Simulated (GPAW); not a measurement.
Consider BaP2Ru2 (I4/mmm).

```xyz
5
Lattice="-2.0184 2.0184 6.1546 2.0184 -2.0184 6.1546 2.0184 2.0184 -6.1546" Properties=species:S:1:pos:R:3 pbc="T T T"
Ba    0.0000    0.0000    0.0000
Ru    2.0184    0.0000    3.0773
Ru    0.0000    2.0184    3.0773
P     0.0000    0.0000    4.2069
P     0.0000    0.0000    8.1024
```

Absorber: atom 4, with 4 Ru at 2.31 Å (4-fold, site symmetry 4mm). Method: GPAW, LDA, excited-electron core hole (neutral cell), 10-atom cell with 5.7 Å between holes, 5×4×5 k points, dipole transitions, Gaussian full width 0.9 eV up to 4 eV, rising linearly to 3.5 eV at 25 eV.

Q: Predict the near-edge structure at the P K edge.

Main maxima up to 24 eV above the zero (height): 1.2 eV (2.02), 2.9 eV (1.46), 4.2 eV (1.91), 8.2 eV (1.08) and 16.7 eV (0.94). A K edge sees empty p states on the absorber. The total-energy difference is 2147.07 eV. One term is added: -15.84 eV, since the hole is spin-paired here and a spin-polarised one costs that much less in the free atom (computed apart). The photon energy is then 2131.23 eV. The functional leaves an error in such absolute values: in the free atom LDA prices this hole 8.5 eV below PBE (computed apart), and PBE is itself good to a few eV.

The P K spectrum (energy from the lowest empty level; intensity scaled to a mean of 1 over the first 20 eV; polarised curves are means over the symmetry-equivalent atoms):

| E (eV) | isotropic | ε ⊥ c | ε ∥ c |
| --- | --- | --- | --- |
| -2.0 | 0.00 | 0.00 | 0.00 |
| -1.5 | 0.00 | 0.00 | 0.00 |
| -1.0 | 0.00 | 0.00 | 0.00 |
| -0.5 | 0.06 | 0.06 | 0.07 |
| 0.0 | 0.36 | 0.35 | 0.39 |
| 0.5 | 1.01 | 1.05 | 0.92 |
| 1.0 | 1.91 | 2.17 | 1.38 |
| 1.5 | 1.72 | 1.82 | 1.52 |
| 2.0 | 1.06 | 0.94 | 1.31 |
| 2.5 | 1.24 | 1.13 | 1.47 |
| 3.0 | 1.45 | 1.51 | 1.34 |
| 3.5 | 1.44 | 1.57 | 1.18 |
| 4.0 | 1.84 | 2.06 | 1.39 |
| 4.5 | 1.77 | 2.05 | 1.20 |
| 5.0 | 1.17 | 1.36 | 0.78 |
| 5.5 | 0.71 | 0.78 | 0.56 |
| 6.0 | 0.67 | 0.59 | 0.82 |
| 6.5 | 0.83 | 0.68 | 1.12 |
| 7.0 | 0.93 | 0.85 | 1.08 |
| 7.5 | 1.01 | 1.00 | 1.02 |
| 8.0 | 1.07 | 1.12 | 0.98 |
| 8.5 | 1.07 | 1.18 | 0.87 |
| 9.0 | 1.07 | 1.22 | 0.79 |
| 9.5 | 1.07 | 1.20 | 0.81 |
| 10.0 | 0.96 | 1.02 | 0.84 |
| 10.5 | 0.79 | 0.77 | 0.82 |
| 11.0 | 0.69 | 0.62 | 0.82 |
| 11.5 | 0.69 | 0.61 | 0.85 |
| 12.0 | 0.75 | 0.68 | 0.87 |
| 12.5 | 0.79 | 0.76 | 0.86 |
| 13.0 | 0.82 | 0.81 | 0.82 |
| 13.5 | 0.82 | 0.83 | 0.78 |
| 14.0 | 0.80 | 0.83 | 0.74 |
| 14.5 | 0.80 | 0.84 | 0.72 |
| 15.0 | 0.82 | 0.86 | 0.75 |
| 15.5 | 0.86 | 0.90 | 0.80 |
| 16.0 | 0.91 | 0.94 | 0.86 |
| 16.5 | 0.94 | 0.96 | 0.89 |
| 17.0 | 0.93 | 0.96 | 0.88 |
| 17.5 | 0.90 | 0.93 | 0.84 |
| 18.0 | 0.84 | 0.87 | 0.79 |
| 18.5 | 0.78 | 0.79 | 0.77 |
| 19.0 | 0.73 | 0.72 | 0.75 |
| 19.5 | 0.69 | 0.67 | 0.75 |
| 20.0 | 0.67 | 0.63 | 0.74 |
| 20.5 | 0.65 | 0.61 | 0.73 |
| 21.0 | 0.65 | 0.61 | 0.72 |
| 21.5 | 0.64 | 0.60 | 0.72 |
| 22.0 | 0.64 | 0.60 | 0.72 |
| 22.5 | 0.63 | 0.59 | 0.71 |
| 23.0 | 0.63 | 0.58 | 0.72 |
| 23.5 | 0.63 | 0.58 | 0.72 |
| 24.0 | 0.63 | 0.58 | 0.72 |
| 24.5 | 0.64 | 0.60 | 0.72 |
| 25.0 | 0.65 | 0.62 | 0.71 |
| 25.5 | 0.66 | 0.64 | 0.69 |
| 26.0 | 0.67 | 0.67 | 0.67 |
| 26.5 | 0.68 | 0.70 | 0.64 |
| 27.0 | 0.69 | 0.73 | 0.62 |
| 27.5 | 0.70 | 0.75 | 0.61 |
| 28.0 | 0.71 | 0.77 | 0.60 |
| 28.5 | 0.72 | 0.78 | 0.62 |
| 29.0 | 0.74 | 0.78 | 0.65 |
| 29.5 | 0.75 | 0.78 | 0.70 |
| 30.0 | 0.78 | 0.79 | 0.75 |
| 30.5 | 0.80 | 0.80 | 0.80 |
| 31.0 | 0.83 | 0.82 | 0.84 |
| 31.5 | 0.86 | 0.85 | 0.88 |
| 32.0 | 0.90 | 0.89 | 0.90 |

The holes are only 5.7 Å apart, so the shape is probably not converged with cell size; no larger cell was run here. The mesh is coarse (0.28 Å⁻¹ between points), so small maxima may be mesh ripples. The structure is a computed Materials Project entry and may be a hypothetical form.

Measured cost of the runs behind these results (GPAW, LDA, BaP2Ru2, cutoff 430 eV), all on 4 MPI ranks of AMD EPYC 9R14 (Zen 4), shared host:

| run | atoms | k-mesh | spectrum's k-mesh | empty bands | core hole | wall time |
| --- | --- | --- | --- | --- | --- | --- |
| SCF | 5 | 9×9×9 | – | – | – | 42 s |
| core-level spectrum | 10 | 4×3×4 | 5×4×5 | 142 | XCH | 82 s |

[Banner, clock and machine lines of the logs are left out without a mark of their own.]

[Logs are printed without paths, hosts, clocks, repeated set-up lines and the standing remarks that a program may print on its own settings, such as how far it seeks lower states.]

[Hosts, paths, dates, database ids (printed as entryN), source tags and the programs' standing remarks are cut or masked in the printed files.]

[Lists of maxima count a maximum above −3 eV only where it reaches 4 % of the highest in the window and stands out from its surroundings by 2 % of it (1.5 % where it reaches 55 %); shoulders and weaker maxima are passed over, and of the rest the first, up to two pre-edge ones and the few strongest are named.]
